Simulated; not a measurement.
**The self-interstitial O_i (4-fold void) in TiO2 (Pbcn) at charge −2**

Wanted: the geometry of O_i (4-fold void) at charge −2 in TiO2 (Pbcn), and the states that it brings. We take a cell of 96 host atoms with 1 O put in.

Method: plane-wave PAW DFT, r2SCAN; relaxation and single points of a defect supercell at fixed charge in a uniform background.

## (1) The structure

The cell holds 97 atoms: 32 Ti and 65 O. Cell: a = 9.092 Å, b = 11.028 Å, c = 9.789 Å, α = 90.0°, β = 90.0°, γ = 90.0°. It derives from TiO2 (space group Pbcn). Nearest the centre at fractional (0.312, 0.062, 0.378): O97 at 0.00 Å, O23 at 1.72 Å, O31 at 1.72 Å, O9 at 1.73 Å, Ti52 at 1.73 Å, O12 at 2.29 Å, O30 at 2.38 Å, O10 at 2.44 Å. The cell carries charge −2.

The host's dielectric constants go in as inputs: (8.12, 6.56, 7.66) for the electrons alone, (96.87, 32.60, 88.33) with the ions, computed on the host (DFPT, PBEsol, on the r2SCAN cell), and a cell off the functional's own equilibrium shifts the ionic part.

The cell's shortest repeat is 9.1 Å.

## (2) Relaxing the atoms, r2SCAN

Each atom starts 0.05 Å or so off its site in a random direction. Forces are taken at one point at (¼, ¼, ¼). The cell holds 2 electrons more than the neutral one, with a uniform background that keeps it neutral on the whole.

Contents of qm2.relax/input.yaml:

```yaml
crystal:
  lattice:
    - [9.09219236, 0.0, 0.0]
    - [0.0, 11.02767219, 0.0]
    - [0.0, 0.0, 9.78926936]
  atoms:
    - { symbol: Ti, position: [0.25, 0.33790918, 0.375] }
    - { symbol: Ti, position: [0.0, 0.41209082, 0.125] }
    - { symbol: Ti, position: [0.25, 0.16209082, 0.125] }
    - { symbol: Ti, position: [0.0, 0.08790918, 0.375] }
    - { symbol: O, position: [0.36443544, 0.30908056, 0.04041664] }
    - { symbol: O, position: [0.11443544, 0.44091944, 0.45958336] }
    - { symbol: O, position: [0.38556456, 0.44091944, 0.29041664] }
    - { symbol: O, position: [0.13556456, 0.30908056, 0.20958336] }
    - { symbol: O, position: [0.36443544, 0.19091944, 0.29041664] }
    - { symbol: O, position: [0.11443544, 0.05908056, 0.20958336] }
    - { symbol: O, position: [0.38556456, 0.05908056, 0.04041664] }
    - { symbol: O, position: [0.13556456, 0.19091944, 0.45958336] }
[... 2 atom lines left out ...]
    - { symbol: Ti, position: [0.25, 0.16209082, 0.625] }
[... 1 atom line left out ...]
    - { symbol: O, position: [0.36443544, 0.30908056, 0.54041664] }
[... 2 atom lines left out ...]
    - { symbol: O, position: [0.13556456, 0.30908056, 0.70958336] }
    - { symbol: O, position: [0.36443544, 0.19091944, 0.79041664] }
    - { symbol: O, position: [0.11443544, 0.05908056, 0.70958336] }
    - { symbol: O, position: [0.38556456, 0.05908056, 0.54041664] }
    - { symbol: O, position: [0.13556456, 0.19091944, 0.95958336] }
    - { symbol: Ti, position: [0.25, 0.83790918, 0.375] }
    - { symbol: Ti, position: [0.0, 0.91209082, 0.125] }
[... 2 atom lines left out ...]
    - { symbol: O, position: [0.36443544, 0.80908056, 0.04041664] }
    - { symbol: O, position: [0.11443544, 0.94091944, 0.45958336] }
    - { symbol: O, position: [0.38556456, 0.94091944, 0.29041664] }
    - { symbol: O, position: [0.13556456, 0.80908056, 0.20958336] }
    - { symbol: O, position: [0.36443544, 0.69091944, 0.29041664] }
[... 2 atom lines left out ...]
    - { symbol: O, position: [0.13556456, 0.69091944, 0.45958336] }
[... 1 atom line left out ...]
    - { symbol: Ti, position: [0.0, 0.91209082, 0.625] }
[... 2 atom lines left out ...]
    - { symbol: O, position: [0.36443544, 0.80908056, 0.54041664] }
    - { symbol: O, position: [0.11443544, 0.94091944, 0.95958336] }
    - { symbol: O, position: [0.38556456, 0.94091944, 0.79041664] }
    - { symbol: O, position: [0.13556456, 0.80908056, 0.70958336] }
[... 7 atom lines left out ...]
    - { symbol: Ti, position: [0.5, 0.08790918, 0.375] }
[... 3 atom lines left out ...]
    - { symbol: O, position: [0.63556456, 0.30908056, 0.20958336] }
    - { symbol: O, position: [0.86443544, 0.19091944, 0.29041664] }
    - { symbol: O, position: [0.61443544, 0.05908056, 0.20958336] }
[... 1 atom line left out ...]
    - { symbol: O, position: [0.63556456, 0.19091944, 0.45958336] }
[... 9 atom lines left out ...]
    - { symbol: O, position: [0.61443544, 0.05908056, 0.70958336] }
    - { symbol: O, position: [0.88556456, 0.05908056, 0.54041664] }
[... 1 atom line left out ...]
    - { symbol: Ti, position: [0.75, 0.83790918, 0.375] }
    - { symbol: Ti, position: [0.5, 0.91209082, 0.125] }
[... 3 atom lines left out ...]
    - { symbol: O, position: [0.61443544, 0.94091944, 0.45958336] }
    - { symbol: O, position: [0.88556456, 0.94091944, 0.29041664] }
    - { symbol: O, position: [0.63556456, 0.80908056, 0.20958336] }
[... 5 atom lines left out ...]
    - { symbol: Ti, position: [0.5, 0.91209082, 0.625] }
[... 10 atom lines left out ...]
    - { symbol: O, position: [0.312369, 0.062218, 0.378465] }
  host:
    repeats: [2, 2, 2]
    atoms:
      - { symbol: Ti, position: [0.5, 0.67581836, 0.75] }
      - { symbol: Ti, position: [0.0, 0.82418164, 0.25] }
      # ... 10 more atoms of the perfect host
total_charge: -2
basis:
  ecutwfc: 500
  xc_grid: 2
hamiltonian:
  xc: r2scan
  pseudopotentials: { kind: paw, paw: { folder: soft_1 } }
kpoints:
  mp_grid: { grid: [1, 1, 1], shift: [0.25, 0.25, 0.25] }
scf:
  occupations: { method: fixed }
  max_iter: 100
output:
  forces: true
  charged_corrections:
    epsilon: [8.12, 6.56, 7.66]
    static_epsilon: [96.87, 32.6, 88.33]
    defect_position: [0.312369, 0.062218, 0.378465]
relax:
  f_tol: 0.02
  max_steps: 80
  random_displacement: { amplitude: 0.05, seed: 7150 }
checkpoint:
  write: "../qm2.relax.run"
  compress: false
  write_wavefunctions: true
  write_every: 100000
```

Command:

```sh
$ dft run input.yaml --threads 10 --pin off --max-ram 37683MiB --backend cuda --events-out ev --progress --plain --runs-dir out
```

Numbers of over 12 decimals in the logs are rounded to 6 here.

What it wrote:

```text
[... repeated set-up lines and file paths are left out, and long positions are rounded to six places ...]
Engine: dft, x86_64-unknown-linux-gnu
Pseudopotentials: kind: paw
Pseudopotential: Ti, paw, valence charge 12, recommended cutoff 500 eV (meta_gga), soft_1/Ti.paw
Pseudopotential: O, paw, valence charge 6, recommended cutoff 500 eV (meta_gga), soft_1/O.paw
Functional definition: r2SCAN
  parameter k0 = 0.174
  parameter k1 = 0.065
  parameter a1 = 4.9479
  exchange = r2scan_x(k0 = k0, k1 = k1, a1 = a1)
  correlation = r2scan_c
device memory: the entry about to start is reckoned to put 6.1 GiB on a device that reports 78.6 GiB free
GPU FFT provider: cuFFT
GPU libraries: cuBLAS 13.8.2, cuFFT 12.4.0, cuSOLVER 12.3.4
Crystal: 97 atoms, lattice volume = 981.528 Å³
Basis set: ecut = 500 eV, 24899 PW (Γ), exchange–correlation on 144×162×144 points (8 copies of the dense FFT grid, shifted against one another)
Bands: 485, of which v1, the nominal top of the filled ones, is band 388 counted from 1 (387 counted from 0)
Symmetry: 1 space group operations
k-points: 1
Non-local potential: Ti, projectors of the file, l = 0: 3, l = 1: 2, l = 2: 3, l = 3: 1
Non-local potential: O, projectors of the file, l = 0: 2, l = 1: 2, l = 2: 1
PAW form: soft (Blöchl's): semilocal exchange-correlation on the pseudo side does not see the compensation charge
PAW frozen core: Ti, regenerated for the run's functional (the file was generated under x = pbe(κ = 0.804, μ = 0.219515), c = pbe(β = 0.066725))
PAW frozen core: O, regenerated for the run's functional (the file was generated under x = pbe(κ = 0.804, μ = 0.219515), c = pbe(β = 0.066725))
PAW one-centre angular grid: Ti, 590 points (default); XC on 160 Gauss nodes
PAW one-centre angular grid: O, 302 points (default); XC on 160 Gauss nodes
Initial density: superposition of atomic densities (chi_scale 0.1, normalization cell, long waves kept (reshape's long-wave potential 0.23 eV rms))
Initial wavefunctions: pseudopotential atomic-orbital guess
GPU buffer pool allocated for 419904 grid points (all kernels)
GPU transforms: local potential and band sums: pruned to the plane-wave sphere, on 72×81×72
Functional: x = r2scan, c = r2scan; τ floored in thin density (d = 2e-4 eV/Å³)
SCF iter   1: F=—  HF=-117214.657809 eV  |F-HF|=—  |Δ(HF+E_count)|=         —  Δρ=8.86e-2  dr2=1.14e2  dr2_τ=1.13e1  ethr=3.10e-3  ⟨swp⟩=3.0  Hψ=1322  notcnv=0  defer=84
preconditioner: auto → Resta (q_TF=auto, 2.624 Å⁻¹)  ε∞=7.1  [insulator: Δε(μ)=0.018 eV  Ē_g=10.944 eV  n_scr=286 (ndim 8)  ℏωp=27.0 eV  f_vac=0.000  ε∞_Penn≈7.1]
SCF iter   2: F=—  HF=-117217.916561 eV  |F-HF|=—  |Δ(HF+E_count)|=    3.26e0  Δρ=6.97e-2  dr2=4.79e1  dr2_τ=6.11e0  ethr=3.10e-3  ⟨swp⟩=3.0  Hψ=993  notcnv=0  defer=91
SCF iter   3: F=—  HF=-117214.300574 eV  |F-HF|=—  |Δ(HF+E_count)|=    3.62e0  Δρ=3.38e-2  dr2=1.09e1  dr2_τ=1.14e0  ethr=3.10e-3  ⟨swp⟩=4.0  Hψ=808  notcnv=0  defer=85
SCF iter   4: F=—  HF=-117215.272684 eV  |F-HF|=—  |Δ(HF+E_count)|=   9.72e-1  Δρ=2.90e-2  dr2=1.00e1  dr2_τ=7.33e-1  ethr=1.40e-3  ⟨swp⟩=2.0  Hψ=792  notcnv=0  defer=89
SCF iter   5: F=—  HF=-117215.123826 eV  |F-HF|=—  |Δ(HF+E_count)|=   1.49e-1  Δρ=2.39e-2  dr2=1.36e1  dr2_τ=3.81e-1  ethr=1.29e-3  ⟨swp⟩=2.0  Hψ=791  notcnv=0  defer=84
SCF iter   6: F=—  HF=-117215.174709 eV  |F-HF|=—  |Δ(HF+E_count)|=   5.09e-2  Δρ=1.33e-2  dr2=2.24e0  dr2_τ=1.72e-1  ethr=1.29e-3  ⟨swp⟩=2.0  Hψ=889  notcnv=0  defer=84
SCF iter   7: F=—  HF=-117214.915685 eV  |F-HF|=—  |Δ(HF+E_count)|=   2.59e-1  Δρ=6.01e-3  dr2=5.01e-1  dr2_τ=9.42e-3  ethr=2.88e-4  ⟨swp⟩=3.0  Hψ=689  notcnv=0  defer=93
SCF iter   8: F=—  HF=-117214.872512 eV  |F-HF|=—  |Δ(HF+E_count)|=   4.32e-2  Δρ=4.79e-3  dr2=4.04e-1  dr2_τ=1.21e-2  ethr=6.46e-5  ⟨swp⟩=5.0  Hψ=797  notcnv=0  defer=95
SCF iter   9: F=—  HF=-117214.845482 eV  |F-HF|=—  |Δ(HF+E_count)|=   2.70e-2  Δρ=2.57e-3  dr2=1.18e-1  dr2_τ=2.70e-3  ethr=5.20e-5  ⟨swp⟩=2.0  Hψ=537  notcnv=0  defer=87
SCF iter  10: F=—  HF=-117214.841994 eV  |F-HF|=—  |Δ(HF+E_count)|=   3.49e-3  Δρ=1.08e-3  dr2=2.19e-2  dr2_τ=5.97e-4  ethr=1.52e-5  ⟨swp⟩=3.0  Hψ=605  notcnv=0  defer=95
SCF iter  11: F=—  HF=-117214.844379 eV  |F-HF|=—  |Δ(HF+E_count)|=   2.38e-3  Δρ=6.08e-4  dr2=6.90e-3  dr2_τ=2.56e-4  ethr=2.82e-6  ⟨swp⟩=3.0  Hψ=797  notcnv=0  defer=95
SCF iter  12: F=—  HF=-117214.842822 eV  |F-HF|=—  |Δ(HF+E_count)|=   1.56e-3  Δρ=2.80e-4  dr2=1.19e-3  dr2_τ=6.68e-5  ethr=8.89e-7  ⟨swp⟩=2.0  Hψ=859  notcnv=0  defer=95
SCF iter  13: F=—  HF=-117214.842806 eV  |F-HF|=—  |Δ(HF+E_count)|=   1.59e-5  Δρ=2.57e-4  dr2=8.83e-4  dr2_τ=4.39e-5  ethr=1.54e-7  ⟨swp⟩=3.0  Hψ=781  notcnv=0  defer=95
SCF iter  14: F=—  HF=-117214.842767 eV  |F-HF|=—  |Δ(HF+E_count)|=   3.87e-5  Δρ=6.31e-5  dr2=6.84e-5  dr2_τ=8.16e-6  ethr=1.14e-7  ⟨swp⟩=3.0  Hψ=602  notcnv=0  defer=95
SCF iter  15: F=—  HF=-117214.842766 eV  |F-HF|=—  |Δ(HF+E_count)|=   1.35e-6  Δρ=3.39e-5  dr2=1.60e-5  dr2_τ=9.45e-7  ethr=8.81e-9  ⟨swp⟩=2.0  Hψ=601  notcnv=0  defer=95
SCF iter  16: F=-117214.842763 eV  HF=-117214.842765 eV  |F-HF|=1.84e-6  |Δ(HF+E_count)|=   8.93e-7  Δρ=1.62e-5  dr2=3.58e-6  dr2_τ=2.41e-7  ethr=1.29e-9  ⟨swp⟩=4.0  Hψ=1266  notcnv=0
SCF 1 converged in 16 iterations: F = -117214.842763 eV  dr2 = 3.58e-6
  greatest PAW one-centre occupation: 1.001 electrons in one spin orbital (limit 2), on the Ti atom at site 51 (counted from 0), in its partial waves of l = 1
relax step   1: F+E_penalty+E_count = -117214.84276302 eV  Δ(F+E_penalty+E_count) = +0.000e0 eV  max|allowed force component| = 7.261e0 eV/Å  Δτ_max = 0.0000 Å  (16 SCF iters, dr2 threshold 1.00e-5 eV, accepted)
[... the SCF cycles and remarks between the steps are left out from here to the last step ...]
relax step   2: F+E_penalty+E_count = -117219.20876461 eV  Δ(F+E_penalty+E_count) = -4.366e0 eV  max|allowed force component| = 4.865e0 eV/Å  Δτ_max = 0.1977 Å  (11 SCF iters, dr2 threshold 1.00e-4 eV, accepted)
relax step   3: F+E_penalty+E_count = -117221.91505986 eV  Δ(F+E_penalty+E_count) = -2.706e0 eV  max|allowed force component| = 2.987e0 eV/Å  Δτ_max = 0.2000 Å  (8 SCF iters, dr2 threshold 1.00e-4 eV, accepted)
relax step   4: F+E_penalty+E_count = -117223.09481060 eV  Δ(F+E_penalty+E_count) = -1.180e0 eV  max|allowed force component| = 7.994e-1 eV/Å  Δτ_max = 0.1953 Å  (7 SCF iters, dr2 threshold 1.00e-4 eV, accepted)
relax step   5: F+E_penalty+E_count = -117223.53463491 eV  Δ(F+E_penalty+E_count) = -4.398e-1 eV  max|allowed force component| = 5.291e-1 eV/Å  Δτ_max = 0.2000 Å  (7 SCF iters, dr2 threshold 4.58e-5 eV, accepted)
relax step   6: F+E_penalty+E_count = -117223.68301698 eV  Δ(F+E_penalty+E_count) = -1.484e-1 eV  max|allowed force component| = 5.664e-1 eV/Å  Δτ_max = 0.2000 Å  (7 SCF iters, dr2 threshold 2.00e-5 eV, accepted)
relax step   7: F+E_penalty+E_count = -117223.81351661 eV  Δ(F+E_penalty+E_count) = -1.305e-1 eV  max|allowed force component| = 3.733e-1 eV/Å  Δτ_max = 0.2000 Å  (7 SCF iters, dr2 threshold 1.00e-4 eV, accepted)
relax step   8: F+E_penalty+E_count = -117223.87199861 eV  Δ(F+E_penalty+E_count) = -5.848e-2 eV  max|allowed force component| = 1.240e-1 eV/Å  Δτ_max = 0.1312 Å  (7 SCF iters, dr2 threshold 6.05e-5 eV, accepted)
relax step   9: F+E_penalty+E_count = -117223.87893876 eV  Δ(F+E_penalty+E_count) = -6.940e-3 eV  max|allowed force component| = 2.954e-2 eV/Å  Δτ_max = 0.0587 Å  (7 SCF iters, dr2 threshold 1.70e-6 eV, accepted)
SCF iter   1: F=—  HF=-117223.863192 eV  |F-HF|=—  |Δ(HF+E_count)|=         —  Δρ=6.76e-4  dr2=2.58e-3  dr2_τ=5.28e-2  ethr=3.18e-6  ⟨swp⟩=6.0  Hψ=1241  notcnv=0  defer=95
SCF iter   2: F=—  HF=-117223.872887 eV  |F-HF|=—  |Δ(HF+E_count)|=   9.70e-3  Δρ=3.67e-4  dr2=7.78e-4  dr2_τ=7.71e-5  ethr=3.33e-7  ⟨swp⟩=3.0  Hψ=908  notcnv=0  defer=95
SCF iter   3: F=—  HF=-117223.876974 eV  |F-HF|=—  |Δ(HF+E_count)|=   4.09e-3  Δρ=1.65e-4  dr2=2.35e-4  dr2_τ=2.87e-5  ethr=1.00e-7  ⟨swp⟩=2.0  Hψ=786  notcnv=0  defer=86
SCF iter   4: F=—  HF=-117223.872900 eV  |F-HF|=—  |Δ(HF+E_count)|=   4.07e-3  Δρ=5.63e-5  dr2=1.87e-5  dr2_τ=3.68e-6  ethr=3.02e-8  ⟨swp⟩=2.0  Hψ=784  notcnv=0  defer=79
SCF iter   5: F=—  HF=-117223.879825 eV  |F-HF|=—  |Δ(HF+E_count)|=   6.92e-3  Δρ=2.98e-5  dr2=3.96e-6  dr2_τ=5.67e-7  ethr=2.42e-9  ⟨swp⟩=2.0  Hψ=667  notcnv=0  defer=78
SCF iter   6: F=—  HF=-117223.879828 eV  |F-HF|=—  |Δ(HF+E_count)|=   3.04e-6  Δρ=1.33e-5  dr2=1.66e-6  dr2_τ=1.82e-7  ethr=5.10e-10  ⟨swp⟩=3.0  Hψ=786  notcnv=0  defer=78
SCF iter   7: F=-117223.879828 eV  HF=-117223.879828 eV  |F-HF|=5.37e-9  |Δ(HF+E_count)|=   2.41e-7  Δρ=4.42e-6  dr2=9.97e-8  dr2_τ=1.46e-8  ethr=1.29e-11  ⟨swp⟩=4.0  Hψ=1727  notcnv=0
SCF 10 converged in 7 iterations: F = -117223.879828 eV  dr2 = 9.97e-8
relax step  10: F+E_penalty+E_count = -117223.87982765 eV  Δ(F+E_penalty+E_count) = -8.889e-4 eV  max|allowed force component| = 1.120e-2 eV/Å  Δτ_max = 0.0191 Å  (7 SCF iters, accepted)
NSCF: frozen V_eff on 1 k-points
the band table was solved once a step of the walk had ended and its energy, with any forces and stress, was formed, with the checks that follow a solve (2299 applications of the Hamiltonian). They found nothing against the state; [...]
iter 1 solved again at ethr=1.28e-11 eV; its pass at ethr=3.10e-3 eV (dr2=9.97e-8 eV) is discarded
SCF iter   1: F=—  HF=-117223.879828 eV  |F-HF|=—  |Δ(HF+E_count)|=         —  Δρ=4.42e-6  dr2=9.99e-8  dr2_τ=1.46e-8  ethr=1.28e-11  ⟨swp⟩=2.0  Hψ=1733  notcnv=0
SCF iter   2: F=-117223.879828 eV  HF=-117223.879828 eV  |F-HF|=1.31e-9  |Δ(HF+E_count)|=   2.74e-8  Δρ=2.36e-6  dr2=2.78e-8  dr2_τ=4.22e-9  ethr=1.28e-11  ⟨swp⟩=5.0  Hψ=1325  notcnv=0
SCF 11 converged in 2 iterations: F = -117223.879828 eV  dr2 = 2.78e-8
NSCF: frozen V_eff on 1 k-points
the band table was solved once a step of the walk had ended and its energy, with any forces and stress, was formed, with the checks that follow a solve (1786 applications of the Hamiltonian). They found nothing against the state; [...]
SCF converged after 2 iterations
Free energy (F): -117223.879828 eV
Harris-Foulkes:  -117223.879828 eV  (|F-HF|=1.31e-9)
Internal energy: -117223.879828 eV  (E = F + TS)
E sigma→0 (E₀):  -117223.879828 eV
Fermi energy:    9.529783 eV
--- Per-component energies (eV) ---
  E_band       = -6734.079032
  E_kinetic    = 20026.738630
  E_local      = -49687.506600  (includes V_loc(G=0)·N_el)
  E_nonlocal   = 5157.534929
  E_hartree    = 18716.386631
  E_xc         = -8283.895254
  E_vxc        = -11902.700873  (∫ρ·V_xc dr)
  E_paw        = -44246.245562  (= ΣΔE_a)
  E_vpaw       = -8521.415018  (= ΣTr[D̂ρ^β])
  E_aug_tail   = 0.016996  (compensation charges beyond the density's cutoff)
  E_vtau       = 760.480117  (kinetic-family band-sum trace: ∫τ·v_τ [+ j·A + Jᵃ·Aᵃ] dr)
  E_ewald      = -58896.722821
  E_core_change = -10.186777  (= ΣΔE_core)
  E_smearing   = -0.000000  (= −TS)
  E_closure    = 0.000000  (closes the sum)
  E_deformation_potential = -38.491099  (in the stress; not in F)
  Σ components = -117223.879828   (vs F -117223.879828, Δ=0.00e0)
--- Forces (eV/Å), atoms counted from 1 ---
  atom   1  Ti    -0.00399545     0.00154842     0.00883657
  atom   2  Ti    -0.00109880    -0.00063333    -0.00135882
  [... 6 atoms left out ...]
  atom   9  O     -0.00138431    -0.00189752    -0.00078621
  atom  10  O      0.01062331     0.00451497    -0.00740364
  [... 1 atom left out ...]
  atom  12  O     -0.00158254    -0.00452602    -0.00120950
  [... 2 atoms left out ...]
  atom  15  Ti    -0.00499146     0.00816704    -0.00356988
  [... 7 atoms left out ...]
  atom  23  O      0.01113153    -0.00347553    -0.00704793
  [... 1 atom left out ...]
  atom  25  Ti    -0.00063482     0.00421182     0.00047365
  [... 4 atoms left out ...]
  atom  30  O     -0.00140348    -0.00250170     0.00275720
  atom  31  O      0.00123520     0.00063214    -0.00219506
  [... 20 atoms left out ...]
  atom  52  Ti    -0.00748496     0.00125489    -0.00124684
  [... 44 atoms left out ...]
  atom  97  O      0.00237395    -0.00474969     0.00447157
  max |Σ_I F_I| component: 8.55e-3 eV/Å
--- Charged-cell corrections in eV (Makov–Payne, q = -2.000 e, ε = [96.870, 32.600, 88.330]) ---
  F (periodic)     = -117223.879828  (uncorrected; the corrections below are reported, never added to it)
  E_corr1          = +0.101681  (monopole, q²α_M/2ε̄L, of the cell on which ε is isotropic)
  F Makov-Payne    = -117223.778147  (F + E_corr1; no measured alignment; for a localised charge, not one spread in a band: unchecked)
  no potential alignment in this run, which stands beside a crystal: run the host's input off dft write-host-input, and read the two finished runs by dft place-levels (neither reads a slab, a wire or a sheet, whose cell leaves a vacuum)
--- Band table (eV) ---
  k-point 0: bands = ["-49.9647", "-49.9621", "-49.9161", "-49.9129", [... 477 left out ...] "13.7827", "14.1235", "14.1381", "14.1683"]
--- Relaxed structure (10 steps of the walk, 10 accepted, 0 SCFs on fresh bases) ---
  F+E_penalty+E_count = -117223.87982765 eV   max|allowed force component| = 1.120e-2 eV/Å
  atoms:
    - { symbol: Ti, position: [0.250723, 0.338374, 0.375113] }
    - { symbol: Ti, position: [-0.004272, 0.413822, 0.127776] }
    [... 6 atoms left out ...]
    - { symbol: O, position: [0.367938, 0.199807, 0.284313] }
    - { symbol: O, position: [0.100922, 0.071598, 0.191047] }
    [... 1 atom left out ...]
    - { symbol: O, position: [0.133276, 0.199518, 0.466143] }
    [... 2 atoms left out ...]
    - { symbol: Ti, position: [0.251728, 0.168285, 0.633201] }
    [... 7 atoms left out ...]
    - { symbol: O, position: [0.399564, 0.071384, 0.559274] }
    [... 1 atom left out ...]
    - { symbol: Ti, position: [0.250676, 0.843708, 0.375114] }
    [... 4 atoms left out ...]
    - { symbol: O, position: [0.076862, 0.912287, 0.465694] }
    - { symbol: O, position: [0.424893, 0.911634, 0.284885] }
    [... 20 atoms left out ...]
    - { symbol: Ti, position: [0.461641, 0.068967, 0.369350] }
    [... 44 atoms left out ...]
    - { symbol: O, position: [0.250759, 0.014902, 0.374414] }
```

The job ended after 16 s (1 × NVIDIA H100 80GB HBM3 with 10 threads of AMD EPYC 7R13 (Zen 3), shared host; peak memory 2.1 GiB).

Step by step:

| step | energy less that of the first step (eV) | largest force component (eV/Å) |
| --- | --- | --- |
| 1 | 0.0000 | 7.2610 |
| 2 | -4.3660 | 4.8650 |
| 3 | -7.0723 | 2.9869 |
| 4 | -8.2520 | 0.7994 |
| 5 | -8.6919 | 0.5291 |
| 6 | -8.8403 | 0.5664 |
| 7 | -8.9708 | 0.3733 |
| 8 | -9.0292 | 0.1240 |
| 9 | -9.0362 | 0.0295 |
| 10 | -9.0371 | 0.0112 |

The atoms that moved most (Å, from the sites as typed, ahead of the random displacement, the mean shift of all atoms taken out):

| atom | dx | dy | dz | length |
| --- | --- | --- | --- | --- |
| O97 | -0.559 | -0.528 | -0.041 | 0.770 |
| O31 | 0.359 | -0.329 | -0.056 | 0.490 |
| O30 | -0.341 | -0.322 | 0.058 | 0.472 |
| Ti4 | 0.358 | -0.213 | 0.057 | 0.420 |
| Ti52 | -0.348 | -0.215 | -0.057 | 0.413 |
| O23 | 0.128 | 0.130 | 0.183 | 0.258 |
| O10 | -0.122 | 0.132 | -0.183 | 0.256 |
| O80 | 0.138 | -0.022 | -0.058 | 0.152 |

The largest force component ends at 0.0112 eV/Å, within the tolerance of 0.02 eV/Å. The energy fell by 9.04 eV, counted from the randomly displaced start.

Neighbours of O97 at the end:

| atom | distance (Å) |
| --- | --- |
| Ti25 | 1.888 |
| Ti52 | 2.009 |
| Ti4 | 2.015 |
| O31 | 2.138 |
| O30 | 2.140 |
| O10 | 2.339 |
| O23 | 2.344 |
| O9 | 2.464 |
| O12 | 2.468 |

(Continued in part 2 of 2.)

[Logs are printed without paths, hosts, clocks, repeated set-up lines and the standing remarks that a program may print on its own settings, such as how far it seeks lower states.]

[Hosts, paths, dates, database ids (printed as entryN), source tags and the programs' standing remarks are cut or masked in the printed files.]

[A defect's name tells the site on which it was built; relaxed atoms can leave that site.]

[For some hosts the program warned that the k-mesh of the response run may be too coarse for force constants and the static dielectric constant; such warnings are not shown here.]
